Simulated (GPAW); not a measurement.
# A GW chain in GPAW: Na2S (Fm-3m)

Wanted: ground state, empty states, screening and self-energy for Na2S (Fm-3m).

Program: GPAW 26.7.0. Level of theory: PBE and many-body steps on it, plane waves. Results are calculated unless marked as measured.

The database entry behind the starting cell differs from later determinations by our own check (about 0.15 % long), so it need not match the best structure at ambient conditions.

**1. The structure**

The structure is cubic, space group Fm-3m (No. 225). The conventional cell has a = 6.547 Å, b = 6.547 Å, c = 6.547 Å, α = 90.00°, β = 90.00°, γ = 90.00°. Na has 4 S at 2.83 Å nearest. Nearest to S lie 8 Na at 2.83 Å. Farther neighbours and most contacts between anions are not listed.

The cell and positions come from the Crystallography Open Database and are kept as given unless a step says otherwise.

**2. Ground state**

This step: GPAW 26.7.0; DFT, PBE, plane waves, PAW.

The ground-state density comes first.

Contents of run.py:

```python
import json
import numpy as np
from gpaw.mpi import world
from ase import Atoms
from gpaw import GPAW, PW, FermiDirac

atoms = Atoms(['Na', 'Na', 'S'],
    cell=[[0.0000000000, 3.2735000000, 3.2735000000],
      [3.2735000000, 0.0000000000, 3.2735000000],
      [3.2735000000, 3.2735000000, 0.0000000000]],
    scaled_positions=[[0.2500000000, 0.2500000000, 0.2500000000],
      [0.7500000000, 0.7500000000, 0.7500000000],
      [0.0000000000, 0.0000000000, 0.0000000000]],
    pbc=(True, True, True))
calc = GPAW(mode=PW(450),
    xc='PBE',
    kpts={'size': (6, 6, 6), 'gamma': True},
    occupations=FermiDirac(0.001),
    nbands=-7,
    convergence={'density': 1e-6, 'bands': -3},
    maxiter=100,
    txt='gs.txt')
atoms.calc = calc
res = {'energy': atoms.get_potential_energy()}
kpts = calc.get_ibz_k_points()
res['kpts'] = kpts
res['eigenvalues'] = [calc.get_eigenvalues(kpt=k) for k in range(len(kpts))]
res['n_electrons'] = calc.get_number_of_electrons()
calc.write('gs.gpw')

if world.rank == 0:
    with open('result.json', 'w') as f:
        json.dump(res, f, default=lambda x: x.tolist())
```

Launch:

```console
mpirun -n 4 gpaw python run.py
```

Numbers of over 12 decimals in the logs are rounded to 6 here.

What it wrote:

```text
__  _  _
 | _ |_)|_||  |
 |__||  | ||/\| - 26.7.0

Input parameters:
  mode=PW(ecut=450.000000),
  convergence={'density': 1e-06, 'bands': -3},
  kpts=MonkhorstPack(size=(6, 6, 6), gamma=True),
  maxiter=100,
  nbands=-7,
  occupations=Occupations(name='fermi-dirac', width=0.001, fixmagmom=False),
  xc=XC(name='PBE')
  [... matrices ...]
Diagonalizing LCAO Hamiltonian
Converting LCAO to pw mode

                      Na

            Na

       S

Atoms  # Å, Bohr magnetons
|   | symbol |        x |        y |        z |    initial magnetic moments |
| 0 |     Na | 1.636750 | 1.636750 | 1.636750 | ( 0.0000,  0.0000,  0.0000) |
| 1 |     Na | 4.910250 | 4.910250 | 4.910250 | ( 0.0000,  0.0000,  0.0000) |
| 2 |      S | 0.000000 | 0.000000 | 0.000000 | ( 0.0000,  0.0000,  0.0000) |

Unit cell  # Å
| periodic |        x |        y |        z |  lengths |    angles |
|      yes | 0.000000 | 3.273500 | 3.273500 | 4.629428 | 60.000000 |
|      yes | 3.273500 | 0.000000 | 3.273500 | 4.629428 | 60.000000 |
|      yes | 3.273500 | 3.273500 | 0.000000 | 4.629428 | 60.000000 |

Number of symmetries: 48
Symmetry operations  # r_c * U_cc + t_c -> r_c
|    | kind |            matrix            |
|  0 |  σ   |  1, 0, 0,  1, 0,-1,  1,-1, 0 |
|  1 |  C2  |  1, 0, 0,  1,-1, 0,  1, 0,-1 |
|  2 |  E   |  1, 0, 0,  0, 1, 0,  0, 0, 1 |
|  3 |  σ   |  1, 0, 0,  0, 0, 1,  0, 1, 0 |
|  4 |  C4  |  1, 0,-1,  1, 0, 0,  1,-1, 0 |
|  5 |  S6  |  1, 0,-1,  1,-1, 0,  1, 0, 0 |
|  6 |  σ   |  1, 0,-1,  0, 1,-1,  0, 0,-1 |
|  7 |  C3  |  1, 0,-1,  0, 0,-1,  0, 1,-1 |
|  8 |  S6  |  1,-1, 0,  1, 0, 0,  1, 0,-1 |
|  9 |  C4  |  1,-1, 0,  1, 0,-1,  1, 0, 0 |
| 10 |  C3  |  1,-1, 0,  0,-1, 1,  0,-1, 0 |
| 11 |  σ   |  1,-1, 0,  0,-1, 0,  0,-1, 1 |
| 12 |  σ   |  0, 1, 0,  1, 0, 0,  0, 0, 1 |
| 13 |  C4  |  0, 1, 0,  0, 1,-1, -1, 1, 0 |
| 14 |  C3  |  0, 1, 0,  0, 0, 1,  1, 0, 0 |
| 15 |  S6  |  0, 1, 0, -1, 1, 0,  0, 1,-1 |
| 16 |  C2  |  0, 1,-1,  1, 0,-1,  0, 0,-1 |
| 17 |  σ   |  0, 1,-1,  0, 1, 0, -1, 1, 0 |
| 18 |  S4  |  0, 1,-1,  0, 0,-1,  1, 0,-1 |
| 19 |  C4  |  0, 1,-1, -1, 1, 0,  0, 1, 0 |
| 20 |  C3  |  0, 0, 1,  1, 0, 0,  0, 1, 0 |
| 21 |  σ   |  0, 0, 1,  0, 1, 0,  1, 0, 0 |
| 22 |  S6  |  0, 0, 1,  0,-1, 1, -1, 0, 1 |
| 23 |  C4  |  0, 0, 1, -1, 0, 1,  0,-1, 1 |
| 24 |  S4  |  0, 0,-1,  1, 0,-1,  0, 1,-1 |
| 25 |  C3  |  0, 0,-1,  0, 1,-1,  1, 0,-1 |
| 26 |  C2  |  0, 0,-1,  0,-1, 0, -1, 0, 0 |
| 27 |  S6  |  0, 0,-1, -1, 0, 0,  0,-1, 0 |
| 28 |  S4  |  0,-1, 1,  1,-1, 0,  0,-1, 0 |
| 29 |  C4  |  0,-1, 1,  0, 0, 1, -1, 0, 1 |
| 30 |  C2  |  0,-1, 1,  0,-1, 0,  1,-1, 0 |
| 31 |  σ   |  0,-1, 1, -1, 0, 1,  0, 0, 1 |
| 32 |  C3  |  0,-1, 0,  1,-1, 0,  0,-1, 1 |
| 33 |  S6  |  0,-1, 0,  0, 0,-1, -1, 0, 0 |
| 34 |  S4  |  0,-1, 0,  0,-1, 1,  1,-1, 0 |
| 35 |  C2  |  0,-1, 0, -1, 0, 0,  0, 0,-1 |
| 36 |  C2  | -1, 1, 0,  0, 1, 0,  0, 1,-1 |
| 37 |  S6  | -1, 1, 0,  0, 1,-1,  0, 1, 0 |
| 38 |  S4  | -1, 1, 0, -1, 0, 1, -1, 0, 0 |
| 39 |  C3  | -1, 1, 0, -1, 0, 0, -1, 0, 1 |
| 40 |  S6  | -1, 0, 1,  0, 0, 1,  0,-1, 1 |
| 41 |  C2  | -1, 0, 1,  0,-1, 1,  0, 0, 1 |
| 42 |  C3  | -1, 0, 1, -1, 1, 0, -1, 0, 0 |
| 43 |  S4  | -1, 0, 1, -1, 0, 0, -1, 1, 0 |
| 44 |  C2  | -1, 0, 0,  0, 0,-1,  0,-1, 0 |
| 45 |  i   | -1, 0, 0,  0,-1, 0,  0, 0,-1 |
| 46 |  σ   | -1, 0, 0, -1, 1, 0, -1, 0, 1 |
| 47 |  C2  | -1, 0, 0, -1, 0, 1, -1, 1, 0 |

BZ-sampling:
  Number of BZ points: 216
  Number of IBZ points: 16

  Monkhorst-Pack size: [6, 6, 6]
  Monkhorst-Pack shift: [0.083333, 0.083333, 0.083333]

K-points  # in reciprocal-cell coordinates
|     |                                coordinates |     weight |
|   0 | (  0.00000000,   0.00000000,   0.00000000) | 0.00462963 |
|   1 | (  0.16666667,   0.16666667,   0.00000000) | 0.02777778 |
|   2 | (  0.16666667,   0.16666667,   0.16666667) | 0.03703704 |
|   3 | (  0.33333333,   0.16666667,   0.16666667) | 0.05555556 |
|   4 | (  0.33333333,   0.33333333,  -0.33333333) | 0.05555556 |
|   5 | (  0.33333333,   0.33333333,   0.00000000) | 0.02777778 |
|   6 | (  0.33333333,   0.33333333,   0.16666667) | 0.11111111 |
|   7 | (  0.33333333,   0.33333333,   0.33333333) | 0.03703704 |
|   8 | (  0.50000000,   0.33333333,  -0.33333333) | 0.11111111 |
|   9 | (  0.50000000,   0.33333333,  -0.16666667) | 0.05555556 |
| ... |                                            |            |
|  15 | (  0.50000000,   0.50000000,   0.50000000) | 0.01851852 |

Plane wave coefficients: 1536
Cutoff: 450.000000 eV

Spin-components: 1 (collinear spins)
Bands:           17
Projectors:      15
Spin-degeneracy: 2
Datatype:        complex128

  Storage: CPU
  Wave functions: 6_401_792 bytes (1_600_448 per core)
  Projectors: 8_284_672 bytes (2_071_168 per core)
  [... matrices ...]
Parallelization:
  kpt:    4
  domain: 1
  band:   1

Density:
  Valence electrons: 20.0
  Components: 1
  Grid points: [24 24 24]
  Charge: 0.0  # |e|

Potential:
  Grid points: [24 24 24]

species:
  Na:
    name:    Sodium
    Z:       11.0
    valence: 7
    core:    4
    charge:  0.0  # [|e|]
    compensation charges:
      type: gauss
      rc: 0.37  # [Å]
      lmax: 2
    cutoffs:
      filter: 2.17  # [Å]
      core: 2.59  # [Å]
    projectors
    | kind |    occ | energy [eV] | rcut [Å] |
    |   3s |  1.000 |      -2.744 |    1.201 |
    |   2p |  6.000 |     -28.672 |    1.217 |
    |   3p |  0.000 |      -0.743 |    1.217 |
    |    s |        |      24.468 |    1.201 |
    |    d |        |       0.000 |    1.238 |

    Using partial waves for Na as LCAO basis

  S:
    name:    Sulfur
    Z:       16.0
    valence: 6
    core:    10
    charge:  0.0  # [|e|]
    compensation charges:
      type: gauss
      rc: 0.24  # [Å]
      lmax: 2
    cutoffs:
      filter: 1.77  # [Å]
      core: 1.66  # [Å]
    projectors
    | kind |    occ | energy [eV] | rcut [Å] |
    |   3s |  2.000 |     -17.254 |    0.974 |
    |   3p |  4.000 |      -7.008 |    0.979 |
    |    s |        |       9.957 |    0.974 |
    |    p |        |      20.203 |    0.979 |
    |    d |        |       0.000 |    0.900 |

    Using partial waves for S as LCAO basis

Reference energy: -19694.840893  # eV

eigensolver:
  PPCG
  Converge bands: -3
  niter=2

density mixing:
  MSR1-Mixer
  Pratt-step length: 0.05
  Maximum mixing coefficient: 0.75
  Old densities: 10
  SVD Regularization: 0.005
  Good broyden scale: 1.0
  Trust region scale: 1.0
  Backstep threshold: 4.0
  History deletion threshold: 6.0
  Fourier metric: weight=20.0, sigma=0.015

occupation numbers:
  Fermi-Dirac:
    width: 0.0010  # eV

poisson solver:
  ecut: 3600.000000  # eV

xc functional:
  name: PBE with 2 nearest neighbor stencil

Initialization done in: 1.093 s

convergence criteria:
- Maximum integral of absolute [dens]ity change: 1e-06 electrons / valence electron
- Maximum [total energy] change in last 3 cyles: 0.0005 eV / valence electron
- Maximum integral of absolute [eigenst]ate change: 4e-08 eV^2 / valence electron
maximum number of iterations: 100

SCF iterations
|iter     |     time |      energy | eigst |  dens |
|iter:   1|  |  -10.402224 | +0.64 |       |
|iter:   2|  |  -10.303352 | -0.80 | -1.13 |
|iter:   3|  |   -9.978659 | -1.50 | -1.17 |
|iter:   4|  |   -9.985458 | -3.31 | -1.69 |
|iter:   5|  |   -9.988179c| -3.50 | -2.08 |
|iter:   6|  |   -9.988274c| -4.86 | -3.10 |
|iter:   7|  |   -9.988299c| -5.46 | -3.46 |
|iter:   8|  |   -9.988299c| -6.85 | -4.43 |
|iter:   9|  |   -9.988299c| -7.45c| -5.07 |
|iter:  10|  |   -9.988299c| -7.97c| -5.48 |
|iter:  11|  |   -9.988299c| -8.89c| -6.60c|

Converged in 11 steps
SCF loop duration: 2.226 s (0.202 s/step)
Energy contributions relative to reference atoms: (reference = -19694.840893)
  [... matrices ...]
Energy contributions:
  Kinetic:          12.321135
  Coulomb:         -11.409974
  Zero:             -0.020931
  External:          0.000000
  Xc:              -10.878528
  Entropy:          -0.000000
  Spinorbit:         0.000000
  ----------------------------
  Free energy:      -9.988299
  Extrapolated:     -9.988299

dipole moment: (-20.965824, -20.965824, -20.965824)  # |e|*Ang

Fermi level: 0.802
Eigenvalues  # (at kpt = [0.000, 0.000, 0.000])
| band index |      eig [eV] | occ [0-2] |
|          0 |       -21.970 |     2.000 |
|        ... |               |           |
|          2 |       -21.970 |     2.000 |
|          3 |       -21.917 |     2.000 |
|          4 |       -21.917 |     2.000 |
|          5 |       -21.917 |     2.000 |
|          6 |        -9.869 |     2.000 |
|          7 |         0.267 |     2.000 |
|          8 |         0.267 |     2.000 |
|          9 |         0.267 |     2.000 |
|         10 |         2.757 |     0.000 |
|         11 |         7.994 |     0.000 |
|         12 |         7.994 |     0.000 |
|         13 |         7.994 |     0.000 |
|         14 |        11.495 |     0.000 |
|         15 |        11.495 |     0.000 |
|         16 |        11.495 |     0.000 |

Gap: 2.490 eV
Transition (v -> c):
  (s=0, k=0, n=9, [0.00, 0.00, 0.00]) -> (s=0, k=0, n=10, [0.00, 0.00, 0.00])
No difference between direct/indirect transitions
# Writing to gs.gpw (mode='')
  [... matrices ...]
```

Wall time 5 s (4 MPI ranks of Arm Neoverse V2, shared host); peak memory 0.64 GiB.

This step gave:

```
total energy               : -9.988 eV
gap                        : 2.490 eV
k of the valence top       : 0, 0, 0
k of the conduction bottom : 0, 0, 0
least direct gap           : 2.490 eV
```

The gap is direct, at Γ.

**3. Bands along the symmetry lines**

Levels along a band path, at the cheap level, show where the edges lie and whether the meshes to come will hold them.

Contents of run.py:

```python
import json
import numpy as np
from gpaw.mpi import world
from gpaw import GPAW

path = [[0.000000, 0.000000, 0.000000],
    [0.062500, 0.000000, 0.062500],
    [0.125000, 0.000000, 0.125000],
    [0.187500, 0.000000, 0.187500],
    [0.250000, 0.000000, 0.250000],
    [0.312500, 0.000000, 0.312500],
    [0.375000, 0.000000, 0.375000],
    [0.437500, 0.000000, 0.437500],
    [0.500000, 0.000000, 0.500000],
    [0.515625, 0.031250, 0.515625],
    [0.531250, 0.062500, 0.531250],
    [0.546875, 0.093750, 0.546875],
    [0.562500, 0.125000, 0.562500],
    [0.578125, 0.156250, 0.578125],
    [0.593750, 0.187500, 0.593750],
    [0.609375, 0.218750, 0.609375],
    [0.625000, 0.250000, 0.625000],
    [0.375000, 0.375000, 0.750000],
    [0.328125, 0.328125, 0.656250],
    [0.281250, 0.281250, 0.562500],
    [0.234375, 0.234375, 0.468750],
    [0.187500, 0.187500, 0.375000],
    [0.140625, 0.140625, 0.281250],
    [0.093750, 0.093750, 0.187500],
    [0.046875, 0.046875, 0.093750],
    [0.000000, 0.000000, 0.000000],
    [0.062500, 0.062500, 0.062500],
    [0.125000, 0.125000, 0.125000],
    [0.187500, 0.187500, 0.187500],
    [0.250000, 0.250000, 0.250000],
    [0.312500, 0.312500, 0.312500],
    [0.375000, 0.375000, 0.375000],
    [0.437500, 0.437500, 0.437500],
    [0.500000, 0.500000, 0.500000],
    [0.500000, 0.468750, 0.531250],
    [0.500000, 0.437500, 0.562500],
    [0.500000, 0.406250, 0.593750],
    [0.500000, 0.375000, 0.625000],
    [0.500000, 0.343750, 0.656250],
    [0.500000, 0.312500, 0.687500],
    [0.500000, 0.281250, 0.718750],
    [0.500000, 0.250000, 0.750000],
    [0.500000, 0.218750, 0.718750],
    [0.500000, 0.187500, 0.687500],
    [0.500000, 0.156250, 0.656250],
    [0.500000, 0.125000, 0.625000],
    [0.500000, 0.093750, 0.593750],
    [0.500000, 0.062500, 0.562500],
    [0.500000, 0.031250, 0.531250],
    [0.500000, 0.000000, 0.500000]]
calc = GPAW('gs.gpw').fixed_density(kpts=path,
    symmetry='off',
    nbands=20,
    convergence={'bands': 16},
    txt='bands.txt')
res = {}
kpts = calc.get_ibz_k_points()
res['kpts'] = kpts
res['eigenvalues'] = [calc.get_eigenvalues(kpt=k) for k in range(len(kpts))]
res['n_electrons'] = calc.get_number_of_electrons()

if world.rank == 0:
    with open('result.json', 'w') as f:
        json.dump(res, f, default=lambda x: x.tolist())
```

Launch:

```console
mpirun -n 4 gpaw python run.py
```

What it wrote:

```text
Diagonalizing LCAO Hamiltonian
Converting LCAO to pw mode
convergence criteria:
- Maximum integral of absolute [eigenst]ate change: 4e-08 eV^2 / valence electron
maximum number of iterations: 100

SCF iterations
|iter     |     time |      energy | eigst |  dens |
|iter:   1|  |             | +1.31 |       |
|iter:   2|  |             | -0.22 |       |
|iter:   3|  |             | -0.58 |       |
[...]
|iter:   7|  |             | -5.55 |       |
|iter:   8|  |             | -6.64 |       |
|iter:   9|  |             | -7.64c|       |
SCF steps: 9
  __  _  _
 | _ |_)|_||  |
 |__||  | ||/\| - 26.7.0

Input parameters:
  mode=PW(ecut=450.000000),
  convergence={'bands': 16},
  gpts=array([24, 24, 24]),
  kpts=KPoints(kpts=array([[0.      , 0.      , 0.      ],
         [0.0625  , 0.      , 0.0625  ],
         [0.125   , 0.      , 0.125   ],
         [0.1875  , 0.      , 0.1875  ],
[...]
[0.515625, 0.03125 , 0.515625],
[...]
[0.546875, 0.09375 , 0.546875],
[...]
[0.578125, 0.15625 , 0.578125],
[...]
[0.609375, 0.21875 , 0.609375],
[...]
[0.328125, 0.328125, 0.65625 ],
[...]
[0.234375, 0.234375, 0.46875 ],
[...]
[0.140625, 0.140625, 0.28125 ],
[...]
[0.046875, 0.046875, 0.09375 ],
[...]
[0.5     , 0.0625  , 0.5625  ],
         [0.5     , 0.03125 , 0.53125 ],
         [0.5     , 0.      , 0.5     ]])),
  maxiter=100,
  nbands=20,
  occupations=Occupations(name='fermi-dirac', width=0.001, fixmagmom=False),
  parallel={},
  symmetry=Symmetry(point_group=False, time_reversal=False),
  xc=XC(name='PBE')
  [... matrices ...]
timing:  # [seconds]
  Total: 0.085  # ━━━━━━━━━━━━━━━━━━━━━━━━━━━━━━━━━━━━━━━━━━━━━━━━━━━━━━━━━━━
```

Run time: 7.7 s. Hardware: 4 MPI ranks; peak memory 0.7 GiB; 30 s of CPU time.

Numbers from this step:

- gap: 2.490 eV
- k of the valence top: 0, 0, 0
- k of the conduction bottom: 0, 0, 0
- least direct gap: 2.490 eV

The gap is 2.490 eV, as in the run before at this level.

The electronic bands at the labelled points (eV, zero at the top of the highest filled band):

```
    point  band 7  band 8  band 9  band 10  band 11  band 12  band 13  band 14
        Γ  -10.14    0.00    0.00     0.00     2.49     7.73     7.73     7.73
  halfway   -9.98   -0.97   -0.24    -0.24     4.07     6.72     7.05     8.50
        X   -9.82   -1.46   -0.45    -0.45     3.85     6.00     8.45     9.77
  halfway   -9.82   -1.40   -0.60    -0.42     4.06     6.17     8.27     9.29
        U   -9.82   -1.22   -0.92    -0.35     4.55     6.41     7.85     8.61
jump to K   -9.82   -1.22   -0.92    -0.35     4.55     6.41     7.85     8.61
  halfway   -9.97   -1.08   -0.38    -0.06     4.38     6.81     7.11     7.81
        Γ  -10.14    0.00    0.00     0.00     2.49     7.73     7.73     7.73
  halfway  -10.02   -0.99   -0.07    -0.07     3.84     7.04     7.65     7.65
        L   -9.89   -1.63   -0.13    -0.13     4.79     6.45     7.14     7.14
  halfway   -9.85   -1.40   -0.62    -0.27     5.38     5.72     7.41     7.80
        W   -9.81   -1.01   -1.01    -0.57     4.82     7.21     7.21     7.28
  halfway   -9.81   -1.34   -0.63    -0.52     4.25     6.36     8.08     8.36
        X   -9.82   -1.46   -0.45    -0.45     3.85     6.00     8.45     9.77
```

The electronic bands as a text plot (rows in eV, shown from -8.0 to 8.1 only):

```
    7.8 |++++     +      ++++++++++++++++++++        +++++  ++
    7.1 |  +++++++          +++++++++      +++++++++++++++++
    6.5 |     +++++    +++++  ++               +++++    +   +++
    5.8 |          ++++     ++                      ++++       ++
    5.1 |                  +++++                 ++++++++++
    4.4 |       ++      +++     +            ++++          +++
    3.8 |    +++  ++++++         ++         +                 +++
    3.1 |  ++                      ++    +++
    2.4 |++                          ++++
    1.8 |
    1.1 |
    0.4 |
   -0.3 |********************************************************
   -0.9 |    *****     ************        ****       ********
   -1.6 |         ********                     *********     ****
   -2.3 |
   -3.0 |
   -3.6 |
   -4.3 |
   -5.0 |
   -5.6 |
   -6.3 |
   -7.0 |
   -7.7 |
         Γ           X  U|K            Γ         L        W     X
```

**4. Empty states on the mesh, 4×4×4 mesh, 332 bands**

The sums over transitions need many empty states on a uniform mesh; this step solves for them.

Contents of run.py:

```python
import json
import numpy as np
from gpaw.mpi import world
from gpaw import GPAW

calc = GPAW('gs.gpw').fixed_density(kpts={'size': (4, 4, 4), 'gamma': True},
    parallel={'domain': 1, 'band': 1},
    txt='nscf.txt')
calc.diagonalize_full_hamiltonian(nbands=332)
calc.write('full.gpw', mode='all')
res = {}
kpts = calc.get_ibz_k_points()
res['kpts'] = kpts
res['eigenvalues'] = [calc.get_eigenvalues(kpt=k) for k in range(len(kpts))]
res['n_electrons'] = calc.get_number_of_electrons()

if world.rank == 0:
    with open('result.json', 'w') as f:
        json.dump(res, f, default=lambda x: x.tolist())
```

Launch:

```console
mpirun -n 4 gpaw python run.py
```

What it wrote:

```text
Diagonalizing LCAO Hamiltonian
Converting LCAO to pw mode
convergence criteria:
- Maximum integral of absolute [eigenst]ate change: 4e-08 eV^2 / valence electron
maximum number of iterations: 100

SCF iterations
|iter     |     time |      energy | eigst |  dens |
|iter:   1|  |             | +0.62 |       |
|iter:   2|  |             | -0.82 |       |
|iter:   3|  |             | -2.28 |       |
|iter:   4|  |             | -3.50 |       |
|iter:   5|  |             | -4.91 |       |
|iter:   6|  |             | -5.98 |       |
|iter:   7|  |             | -7.23 |       |
|iter:   8|  |             | -7.90c|       |
SCF steps: 8
  __  _  _
 | _ |_)|_||  |
 |__||  | ||/\| - 26.7.0

Input parameters:
  mode=PW(ecut=450.000000),
  convergence={'density': 1e-06, 'bands': -3},
  gpts=array([24, 24, 24]),
  kpts=MonkhorstPack(size=(4, 4, 4), gamma=True),
  maxiter=100,
  nbands=17,
  occupations=Occupations(name='fermi-dirac', width=0.001, fixmagmom=False),
  parallel={'domain': 1, 'band': 1},
  xc=XC(name='PBE')
Matrix size: 1491x1491
# Writing to full.gpw (mode='all')
  [... matrices ...]

timing:  # [seconds]
  Total: 7.148  # ━━━━━━━━━━━━━━━━━━━━━━━━━━━━━━━━━━━━━━━━━━━━━━━━━━━━━━━━━━━
```

Wall time 10 s (4 MPI ranks); peak memory 1.4 GiB.

This step gave:

| Quantity | Value |
| --- | --- |
| gap | 2.490 eV |
| k of the valence top | 0, 0, 0 |
| k of the conduction bottom | 0, 0, 0 |
| least direct gap | 2.490 eV |
| k points computed | 8 |
| lowest point of the top converged band, above the valence top | 153.6532 eV |

On this mesh the gap is 2.490 eV.

(Continued in part 2 of 2.)

[Paths, hosts, dates, memory and timing lines, banners, echoed tables and standing remarks are left out of the program output.]

[Logs are printed without paths, hosts, clocks, repeated set-up lines and the standing remarks that a program may print on its own settings, such as how far it seeks lower states.]

[Runs of the session that timed out or met a known fault of the program may be left out.]

[Hosts, paths, dates, database ids (printed as entryN), source tags and the programs' standing remarks are cut or masked in the printed files.]
